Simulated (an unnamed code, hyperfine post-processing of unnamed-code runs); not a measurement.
# 17O NMR of paramagnetic CrClO

How far does Cr shift the 17O and 35Cl resonances of CrClO at 298 K?

Program: the unnamed code. Level of theory: DFT, r2SCAN, plane-wave PAW, default files (PAW set soft_2), collinear spin, scalar-relativistic. Results are calculated unless marked as measured.

In doubt: where a d or f shell is part filled, a hybrid can land on a higher state (unnamed code), so the values of those runs are not to be relied on.

### 1. The structure

Symmetry: Pmmn, No. 59, orthorhombic system. Conventional cell: a = 3.190 Å, b = 3.867 Å, c = 7.952 Å, α = 90.00°, β = 90.00°, γ = 90.00°. Nearest to Cr lie 4 O at 1.98 to 2.03 Å and 2 Cl at 2.33 Å. Cl has 2 Cr at 2.33 Å nearest. Nearest to O lie 4 Cr at 1.98 to 2.03 Å. Farther neighbours and most contacts between anions are not listed.

The cell is a computed entry of the Materials Project; it need not be the form that is stable at ambient conditions. The atoms were relaxed beforehand at this level of theory at fixed cell, with all moments parallel.

### 2. The ferromagnetic state

With all Cr moments parallel, the spin density at each nucleus is that of the fully magnetised paramagnet.

The input, input.yaml:

```yaml
crystal:
  lattice:
    - [3.19007562, 0.0, 0.0]
    - [0.0, 3.86656054, 0.0]
    - [0.0, 0.0, 7.95246044]
  atoms:
    - { symbol: Cr, position: [0.5, 0.5, 0.8944968522], spin: 3.0 }
    - { symbol: Cr, position: [0.0, 0.0, 0.1055031478], spin: 3.0 }
    - { symbol: Cl, position: [0.5, 0.0, 0.3183037395] }
    - { symbol: Cl, position: [0.0, 0.5, 0.6816962605] }
    - { symbol: O, position: [0.0, 0.5, 0.0519868813] }
    - { symbol: O, position: [0.5, 0.0, 0.9480131187] }
magnetization:
  spin_polarized: true
kpoints:
  mp_grid: { grid: [8, 6, 3] }
scf:
  lower_state_search: "off"
  occupations: { method: fermi_dirac, width: 0.02 }
hamiltonian:
  xc: r2scan
output:
  efg:
    contact_densities: true
    quadrupole_moments_barn: { Cr: -0.15, Cl: -0.08112, O: -0.02558 }
  forces: false
  write_density: true
  write_potential: true
  elf: true
  volumetric_format: npy
```

Launch:

```sh
$ dft run input.yaml --threads 4 --pin off --max-ram 8192MiB --backend cpu --events-out ev --progress --plain --runs-dir out
```

Numbers of over 12 decimals in the logs are rounded to 6 here.

The program printed:

```text
[a pick of lines, long numbers rounded; other set-up, energy and force rows are left out]
Functional definition: r2SCAN
Crystal: 6 atoms, lattice volume = 98.091 Å³
Basis set: ecut = 500 eV, 2473 PW (Γ), exchange–correlation on 96×120×240 points (64 copies of the dense FFT grid, shifted against one another)
Symmetry: 8 space group operations
Magnetic group: BNS 59.405 (UNI 503), of the structure as read, at distance tolerance 4.6e-5 Å
k-points: 40 of 144
Functional: x = r2scan, c = r2scan; τ floored in thin density (d = 2e-4 eV/Å³)
SCF iter   1: F=-10051.682197 eV  HF=-10077.482127 eV  |F-HF|=2.58e1  |Δ(HF+E_count)|=         —  Δρ=7.67e-2 (↑7.67e-2 ↓3.58e-2)  dr2=2.87e1  dr2_τ=2.05e-1  dr2_m=1.32e0  M=6.000 μB ∫|m|=6.794 μB  β_m=0.30  ethr=3.10e-3  ⟨swp⟩=6.8  Hψ=12460  notcnv=0
preconditioner: auto → Kerker (q_TF=auto, 2.470 Å⁻¹)  [metal: Δε(μ)=0.027 eV  Ē_g=10.246 eV  σ=0.020 eV  W_gap=0.33  n_scr=22 (ndim 8)  ℏωp=23.1 eV  f_vac=0.115  D(μ)=1.59/eV (n_scr^D=6)]
SCF iter   2: F=-10071.502907 eV  HF=-10076.489673 eV  |F-HF|=4.99e0  |Δ(HF+E_count)|=   9.92e-1  Δρ=3.43e-2 (↑3.43e-2 ↓3.04e-2)  dr2=6.74e0  dr2_τ=4.65e-2  dr2_m=4.87e-1  M=6.000 μB ∫|m|=6.509 μB  β_m=1.20  ethr=3.10e-3  ⟨swp⟩=3.5  Hψ=6693  notcnv=0  defer=123
preconditioner: auto → Resta (q_TF=auto, 2.470 Å⁻¹)  ε∞=5.6  [insulator: Δε(μ)=0.269 eV  Ē_g=10.729 eV  σ=0.020 eV  W_gap=1.00  n_scr=22 (ndim 8)  ℏωp=23.1 eV  f_vac=0.097  D(μ)=0.00/eV (n_scr^D=0)  ε∞_Penn≈5.6]
SCF iter   3: F=-10075.058076 eV  HF=-10076.210680 eV  |F-HF|=1.15e0  |Δ(HF+E_count)|=   2.79e-1  Δρ=1.75e-2 (↑1.75e-2 ↓1.50e-2)  dr2=2.26e0  dr2_τ=1.53e-2  dr2_m=1.96e-2  M=6.000 μB ∫|m|=6.392 μB  β_m=1.20  ethr=3.10e-3  ⟨swp⟩=2.3  Hψ=6437  notcnv=0  defer=127  κ⁻¹=1.0e0(r=1)
SCF iter   4: F=-10076.262547 eV  HF=-10076.392955 eV  |F-HF|=1.30e-1  |Δ(HF+E_count)|=   1.82e-1  Δρ=1.10e-2 (↑1.06e-2 ↓1.10e-2)  dr2=5.37e-1  dr2_τ=5.75e-3  dr2_m=1.35e-2  M=6.000 μB ∫|m|=6.246 μB  β_m=1.20  ethr=3.10e-3  ⟨swp⟩=2.2  Hψ=4537  notcnv=0  defer=153  κ⁻¹=1.6e-1(r=2)
SCF iter   5: F=-10076.471322 eV  HF=-10076.482503 eV  |F-HF|=1.12e-2  |Δ(HF+E_count)|=   8.95e-2  Δρ=6.08e-3 (↑6.00e-3 ↓6.08e-3)  dr2=1.45e-1  dr2_τ=1.92e-3  dr2_m=2.06e-4  M=6.000 μB ∫|m|=6.202 μB  β_m=1.20  ethr=9.94e-4  ⟨swp⟩=2.1  Hψ=4377  notcnv=0  defer=153  κ⁻¹=2.0e-2(r=3)
SCF iter   6: F=-10076.502355 eV  HF=-10076.506506 eV  |F-HF|=4.15e-3  |Δ(HF+E_count)|=   2.40e-2  Δρ=2.59e-3 (↑2.59e-3 ↓2.26e-3)  dr2=2.80e-2  dr2_τ=1.62e-4  dr2_m=2.92e-4  M=6.000 μB ∫|m|=6.175 μB  β_m=1.20  ethr=2.69e-4  ⟨swp⟩=2.2  Hψ=5113  notcnv=0  defer=160  κ⁻¹=2.3e-3(r=4)
SCF iter   7: F=-10076.506997 eV  HF=-10076.503816 eV  |F-HF|=3.18e-3  |Δ(HF+E_count)|=   2.69e-3  Δρ=1.35e-3 (↑1.35e-3 ↓1.33e-3)  dr2=7.85e-3  dr2_τ=9.97e-5  dr2_m=1.13e-5  M=6.000 μB ∫|m|=6.171 μB  β_m=1.20  ethr=5.19e-5  ⟨swp⟩=2.8  Hψ=4864  notcnv=0  defer=160  κ⁻¹=1.9e-3(r=5)
SCF iter   8: F=-10076.507789 eV  HF=-10076.505105 eV  |F-HF|=2.68e-3  |Δ(HF+E_count)|=   1.29e-3  Δρ=9.24e-4 (↑9.24e-4 ↓8.78e-4)  dr2=2.35e-3  dr2_τ=3.84e-5  dr2_m=9.04e-6  M=6.000 μB ∫|m|=6.169 μB  β_m=1.20  ethr=1.45e-5  ⟨swp⟩=2.1  Hψ=4548  notcnv=0  defer=160  κ⁻¹=1.1e-4(r=6)
SCF iter   9: F=-10076.508259 eV  HF=-10076.507720 eV  |F-HF|=5.39e-4  |Δ(HF+E_count)|=   2.61e-3  Δρ=4.58e-4 (↑4.58e-4 ↓4.27e-4)  dr2=5.88e-4  dr2_τ=1.05e-5  dr2_m=5.11e-6  M=6.000 μB ∫|m|=6.170 μB  β_m=1.20  ethr=4.36e-6  ⟨swp⟩=2.4  Hψ=4955  notcnv=0  defer=160  κ⁻¹=3.7e-5(r=7)
SCF iter  10: F=-10076.508369 eV  HF=-10076.508352 eV  |F-HF|=1.79e-5  |Δ(HF+E_count)|=   6.32e-4  Δρ=1.72e-4 (↑1.69e-4 ↓1.72e-4)  dr2=9.14e-5  dr2_τ=2.42e-6  dr2_m=1.36e-6  M=6.000 μB ∫|m|=6.171 μB  β_m=1.20  ethr=1.09e-6  ⟨swp⟩=2.1  Hψ=4510  notcnv=0  defer=160  κ⁻¹=1.5e-5(r=8)
SCF iter  11: F=-10076.508403 eV  HF=-10076.508376 eV  |F-HF|=2.77e-5  |Δ(HF+E_count)|=   2.40e-5  Δρ=8.43e-5 (↑8.28e-5 ↓8.43e-5)  dr2=1.86e-5  dr2_τ=4.63e-7  dr2_m=9.68e-8  M=6.000 μB ∫|m|=6.172 μB  β_m=1.20  ethr=1.69e-7  ⟨swp⟩=2.0  Hψ=4512  notcnv=0  defer=160  κ⁻¹=7.4e-6(r=8)
SCF iter  12: F=-10076.508409 eV  HF=-10076.508395 eV  |F-HF|=1.40e-5  |Δ(HF+E_count)|=   1.95e-5  Δρ=5.35e-5 (↑5.35e-5 ↓5.13e-5)  dr2=6.29e-6  dr2_τ=1.69e-7  dr2_m=4.22e-8  M=6.000 μB ∫|m|=6.172 μB  β_m=1.20  ethr=3.45e-8  ⟨swp⟩=2.1  Hψ=4033  notcnv=0  defer=160  κ⁻¹=1.0e-5(r=8)
SCF iter  13: F=-10076.508411 eV  HF=-10076.508411 eV  |F-HF|=8.53e-7  |Δ(HF+E_count)|=   1.55e-5  Δρ=2.18e-5 (↑2.18e-5 ↓2.06e-5)  dr2=1.19e-6  dr2_τ=2.10e-8  dr2_m=2.28e-8  M=6.000 μB ∫|m|=6.172 μB  β_m=1.20  ethr=1.16e-8  ⟨swp⟩=2.0  Hψ=4882  notcnv=0  defer=160  κ⁻¹=5.6e-6(r=8)
SCF iter  14: F=-10076.508412 eV  HF=-10076.508411 eV  |F-HF|=1.66e-7  |Δ(HF+E_count)|=   8.31e-7  Δρ=1.39e-5 (↑1.39e-5 ↓1.31e-5)  dr2=5.22e-7  dr2_τ=7.92e-9  dr2_m=4.07e-9  M=6.000 μB ∫|m|=6.172 μB  β_m=1.20  ethr=2.21e-9  ⟨swp⟩=2.1  Hψ=3904  notcnv=0  defer=160  κ⁻¹=1.0e-5(r=8)
SCF iter  15: F=-10076.508412 eV  HF=-10076.508412 eV  |F-HF|=9.42e-8  |Δ(HF+E_count)|=   3.25e-7  Δρ=5.53e-6 (↑5.53e-6 ↓5.06e-6)  dr2=8.91e-8  dr2_τ=1.35e-9  dr2_m=2.28e-9  M=6.000 μB ∫|m|=6.172 μB  ethr=1.85e-10  ⟨swp⟩=9.1  Hψ=10867  notcnv=0
SCF 1 converged in 15 iterations: F = -10076.508412 eV  dr2 = 8.91e-8
SCF converged after 15 iterations
Magnetization: 6.0000 μB (30.0000 up, 24.0000 down)
Absolute magnetization: 6.1720 μB (∫|ρ↑−ρ↓|, with the PAW one-centre terms)
Per-site moments (μB) at R_I (Å): [(2.447138, 0.816572), (2.447138, 0.816572), (0.00852548, 0.959272), (0.00852548, 0.959272), (0.018869, 0.816572), (0.018869, 0.816572)]
Free energy (F): -10076.508412 eV
Fermi energy:    7.033749 eV
--- PAW observables at the nuclei: V_zz in 10²¹ V/m², potentials from the cell's mean, atoms counted from 1 ---
  atom   1  Cr V_zz =    -1.916298   η = 0.2487   by run symmetry: allowed   C_q = +6.9504 MHz
            electrostatic potential = -2854.021951 V   contact ρ = 76240.098501 e/Å³   contact ρ_s (e/Å³): all electrons -1.377724, valence +4.645325
  atom   2  Cr V_zz =    -1.916298   η = 0.2487   by run symmetry: allowed   C_q = +6.9504 MHz
            electrostatic potential = -2854.021951 V   contact ρ = 76240.098501 e/Å³   contact ρ_s (e/Å³): all electrons -1.377724, valence +4.645325
  atom   3  Cl V_zz =   -10.469181   η = 0.0201   by run symmetry: allowed   C_q = +20.5350 MHz
            electrostatic potential = -1775.261312 V   contact ρ = 24061.577645 e/Å³   contact ρ_s (e/Å³): all electrons +0.166197, valence +0.170773
  atom   4  Cl V_zz =   -10.469181   η = 0.0201   by run symmetry: allowed   C_q = +20.5350 MHz
            electrostatic potential = -1775.261312 V   contact ρ = 24061.577645 e/Å³   contact ρ_s (e/Å³): all electrons +0.166197, valence +0.170773
  atom   5  O  V_zz =    -2.132812   η = 0.5119   by run symmetry: allowed   C_q = +1.3192 MHz
            electrostatic potential = -620.535730 V   contact ρ = 2151.485264 e/Å³   contact ρ_s (e/Å³): all electrons +0.092554, valence +0.124770
  atom   6  O  V_zz =    -2.132812   η = 0.5119   by run symmetry: allowed   C_q = +1.3192 MHz
            electrostatic potential = -620.535730 V   contact ρ = 2151.485264 e/Å³   contact ρ_s (e/Å³): all electrons +0.092554, valence +0.124770
--- Band table (eV; the first three rows and the last of 80) ---
  k-point 0 ↑: bands = ["-69.7076", "-69.6917", "-39.9302", "-39.9133", "-39.8963", "-39.8762", "-39.8562", "-39.8455", "-14.4048", "-13.1698", "-9.7559", "-9.6779", "-0.4483", "-0.0735", "0.6307", "0.7088", "2.0822", "2.3910", "3.0702", "3.0775", "3.3020", "3.5687", "3.6104", "4.0111", "4.2934", "4.6385", "4.7781", "5.1148", "5.7690", "6.1517", "8.0382", "8.4488", "8.7830", "8.7963", "11.8947", "13.5980"]
  k-point 1 ↑: bands = ["-69.7076", "-69.6917", "-39.9302", "-39.9133", "-39.8963", "-39.8762", "-39.8562", "-39.8455", "-14.4044", "-13.1697", "-9.8265", "-9.6047", "-0.4483", "-0.2015", "0.7096", "0.7624", "2.0710", "2.6532", "2.9551", "3.2196", "3.2733", "3.2893", "3.6286", "4.0112", "4.2370", "4.6573", "4.7781", "5.1162", "5.6817", "6.2280", "7.9897", "8.4938", "8.7382", "8.8526", "12.4460", "13.4410"]
  k-point 2 ↑: bands = ["-69.7064", "-69.6927", "-39.9327", "-39.9224", "-39.8935", "-39.8689", "-39.8588", "-39.8468", "-14.2732", "-13.1847", "-9.7254", "-9.6600", "-0.7362", "0.2239", "0.5507", "0.7055", "1.8273", "2.2476", "2.6910", "2.8584", "3.1354", "3.5646", "3.5813", "3.7907", "4.6739", "4.7482", "4.9232", "5.1961", "5.4642", "5.7902", "8.3624", "8.8151", "8.8231", "8.9814", "12.5572", "14.2038"]
  k-point 39 ↓: bands = ["-66.0042", "-66.0042", "-36.2873", "-36.2873", "-36.1264", "-36.1264", "-36.1016", "-36.1016", "-13.2560", "-13.2560", "-9.0875", "-9.0875", "-0.5818", "-0.5818", "1.3295", "1.3295", "1.8952", "1.8952", "1.9633", "1.9633", "2.7242", "2.7242", "3.6098", "3.6098", "9.1097", "9.1097", "9.5333", "9.5333", "9.9067", "9.9067", "10.2210", "10.2210", "10.9370", "10.9370", "14.3026", "14.3026"]
```

Elapsed: 18 s, on 4 threads of Arm Neoverse V1, shared host; peak memory 0.78 GiB; 69 s of CPU time.

The cell holds 6.00 μB on 2 Cr, so S = 1.50. The contact field is B = (2μ₀/3) μB ρ_s, 7.769 T for 1 e/Å³, and A_iso = γB/(2πS) sums over all ions. The valence part leaves out the polarisation of the shells that the files keep in the core (H has none; for Li and Na most or all inner electrons count as valence):

| site | atom | atoms in cell | links to Cr | field (T) | valence part (T) | A_iso (MHz) |
| --- | --- | --- | --- | --- | --- | --- |
| O | 5 | 2 | bonded to 4 Cr at 1.98 to 2.03 Å | 0.719 | 0.969 | -2.77 |
| Cl | 3 | 2 | bonded to 2 Cr at 2.33 Å | 1.29 | 1.33 | 3.60 |

Spin density in the ac plane at fractional y = 0.000, with atoms of Cr and Cl and O within 0.2 Å of it.

Ten even steps from '_' (0.0 e/Å³) to '@' (4.2 e/Å³), each cell a mean:
```
________________________________
________________________________
________________________________
________________________________
________________________________
________________________________
________________________________
________________________________
________________________________
________________________________
________________________________
________________________________
________________________________
________________________________
________________________________
________________________________
________________________________
________________________________
________________________________
--::__________________________::
%%**::..__________________..::**
@@##==..__________________..==##
==--..______________________..--
..______________________________
```
Columns run along a (3.2 Å), rows up along c (8.0 Å). Atoms in or near the plane, at fractional coordinates: Cr at (0.00, 0.11), Cl at (0.50, 0.32), O at (0.50, 0.95).

### 3. Spin flips

Above the ordering point the moments are not free: their couplings set the Weiss constant, which scales every shift. Reversing one ion measures these couplings, and shows at once how much of each shift that ion sends.

input.yaml, the sections that differ from step 2:

```yaml
crystal:
  lattice:
    - [3.19007562, 0.0, 0.0]
    - [0.0, 3.86656054, 0.0]
    - [0.0, 0.0, 7.95246044]
  atoms:
    - { symbol: Cr, position: [0.5, 0.5, 0.8944968522], spin: -2.4 }
    - { symbol: Cr, position: [0.0, 0.0, 0.1055031478], spin: 2.4 }
    - { symbol: Cl, position: [0.5, 0.0, 0.3183037395] }
    - { symbol: Cl, position: [0.0, 0.5, 0.6816962605] }
    - { symbol: O, position: [0.0, 0.5, 0.0519868813] }
    - { symbol: O, position: [0.5, 0.0, 0.9480131187] }
output:
  efg:
    contact_densities: true
    quadrupole_moments_barn: { Cr: -0.15, Cl: -0.08112, O: -0.02558 }
  forces: false
# magnetization, kpoints, scf, hamiltonian: as in step 2
```

The program printed:

```text
[a pick of lines, long numbers rounded; other set-up, energy and force rows are left out]
[...]
atom   1  Cr V_zz =    -2.118329   η = 0.1499   by run symmetry: allowed   C_q = +7.6831 MHz
[...]
atom   2  Cr V_zz =    -2.118328   η = 0.1499   by run symmetry: allowed   C_q = +7.6831 MHz
[...]
atom   3  Cl V_zz =   -10.547002   η = 0.0046   by run symmetry: allowed   C_q = +20.6877 MHz
[...]
atom   4  Cl V_zz =   -10.547002   η = 0.0046   by run symmetry: allowed   C_q = +20.6877 MHz
[...]
atom   5  O  V_zz =    -1.842809   η = 0.6497   by run symmetry: allowed   C_q = +1.1398 MHz
[...]
atom   6  O  V_zz =    -1.842809   η = 0.6497   by run symmetry: allowed   C_q = +1.1398 MHz
[...]
```

It took 26 s on 4 threads; peak memory 0.71 GiB.

The parallel state has -10076.5084 eV at zero smearing. Each flip reverses one ion with all its periodic images. It gives an energy and, by half the change of the contact field, the share of that set of ions in each shift at 298 K (ppm; atoms of one site can get unlike shares):

| atom reversed | energy (eV) | change (meV) | O | Cl |
| --- | --- | --- | --- | --- |
| Cr1 | -10076.4914 | 17.0 | 1190 / 1520 | 861 / 3990 |

In mean-field theory Θ = ΔE (S + 1) / (6 S k_B): Θ = 55 K. Couplings between an ion and its own images are missing, and in this cell images lie no farther than 1.2 times the shortest distance between magnetic ions, so couplings that may matter are lost and this Θ is not relied on. Θ = 0 is used for the shifts.

### 4. The ladder of functionals

Spin transfer to the ligands hangs on how far the functional delocalises the open shell, so other levels show how much the fields depend on it.

Contact fields (T) with all moments parallel; times on 4 threads of Arm Neoverse V1, shared host. HSE06 ran on a 5×4×2 mesh, against 8×6×3 for the first row. Each level takes the cutoff that its files ask for.

| level | moment (μB) | time | O | Cl |
| --- | --- | --- | --- | --- |
| r2SCAN | 6.00 | 18 s | 0.719 | 1.29 |
| PBEsol | 6.00 | 6.8 s | -0.472 | 0.906 |
| LDA +U Cr 2.5 eV | 6.00 | 9.3 s | -2.75 | -0.156 |
| HSE06 (in doubt) | 6.00 | 32 s | -1.48 | 0.443 |

### 5. Scaling to the paramagnet

The shift is δ = B · g μB (S + 1) / (3 k_B (T − Θ)) with g = 2; at 298 K and Θ = 0 K one tesla gives 3757 ppm. The anisotropy is a sum over point dipoles on the Cr ions, scaled alike; on atoms bound to Cr, spin in their own p shell adds an anisotropy that this leaves out.

| site | nucleus | δ_iso (ppm) | with the calculated Θ | reduced anisotropy (ppm) | asymmetry |
| --- | --- | --- | --- | --- | --- |
| O | 17O | 2700 | 3310 | -3380 | 0.78 |
| Cl | 35Cl | 4850 | 5950 | -1690 | 0.78 |

The reduced anisotropy is δ_zz − δ_iso, with zz the principal value farthest from δ_iso. The Weiss constant adds its own doubt: exchange couplings from semilocal functionals can miss even their sign, and a Θ lower by 100 K would lower every shift by 25 %.

17O MAS at 9.4 T (54.3 MHz), 60 kHz, 298 K; contact and dipolar shift alone, no orbital or quadrupolar part; lines under 1.5 % of the strongest are left out. Lines of the NMR spectrum (strongest = 100):

| position (ppm) | label | intensity |
| --- | --- | --- |
| -1720.2 | O -4 | 3.2 |
| -614.8 | O -3 | 14 |
| 490.6 | O -2 | 40 |
| 1596.0 | O -1 | 72 |
| 2701.5 | O centre | 83 |
| 3806.9 | O +1 | 100 |
| 4912.3 | O +2 | 35 |
| 6017.7 | O +3 | 11 |
| 7123.2 | O +4 | 1.9 |

35Cl MAS at 9.4 T (39.3 MHz), 60 kHz, 298 K; contact and dipolar shift alone, no orbital or quadrupolar part; lines under 1.5 % of the strongest are left out. Lines of the NMR spectrum (strongest = 100):

| position (ppm) | label | intensity |
| --- | --- | --- |
| 1794.3 | Cl -2 | 1.9 |
| 3322.6 | Cl -1 | 10 |
| 4850.9 | Cl centre | 100 |
| 6379.2 | Cl +1 | 11 |

### 6. Summary of results

| Property | Result |
| --- | --- |
| spin of Cr | 1.50 |
| Weiss constant, mean field (rough, not used) | 55 K |
| 17O contact shift at 298 K, Θ = 0 K | 2700 ppm |
| 35Cl contact shift at 298 K, Θ = 0 K | 4850 ppm |

At 298 K the Cr moments shift 17O on O by 2700 ppm and 35Cl on Cl by 4850 ppm, scaled with a pure Curie law. No measured Weiss constant is at hand, and the one from single flips is too rough to scale with, so the shifts are given for a pure Curie law; each 30 K of Θ would move them by about 10 %. The calculated Θ of 55 K would multiply them by 1.23. Over the levels shown that keep the moment and carry no mark, the field at O runs from -2.75 T (LDA +U Cr 2.5 eV) to 0.719 T (r2SCAN); among the sites in the table it changes sign at O and Cl. On O and Cl the levels differ even in sign, so neither size nor sign of that shift is settled. 2 further runs of this session (trial settings, or flips that did not finish) are not shown. All this holds only well above the ordering temperature and the strongest exchange, neither of which is computed. The orbital (chemical) shift and the pseudocontact shift from g anisotropy are not included. For anions bound to the magnetic ion the point-dipole anisotropy lacks the spin in their own p orbitals, and their lines are broad and relax fast. On O total and valence fields differ by over a quarter of the total (by up to 0.35 times the total); that core part hangs on the functional and on the program's treatment of the cores, and where it exceeds the total neither size nor sign of the shift is settled. The dipole sum is for a spherical crystallite; bulk susceptibility, which broadens real lines, and quadrupolar couplings are left out.

[Logs are printed without paths, hosts, clocks, repeated set-up lines and the standing remarks that a program may print on its own settings, such as how far it seeks lower states.]

[Hosts, paths, dates, database ids (printed as entryN), source tags and the programs' standing remarks are cut or masked in the printed files.]
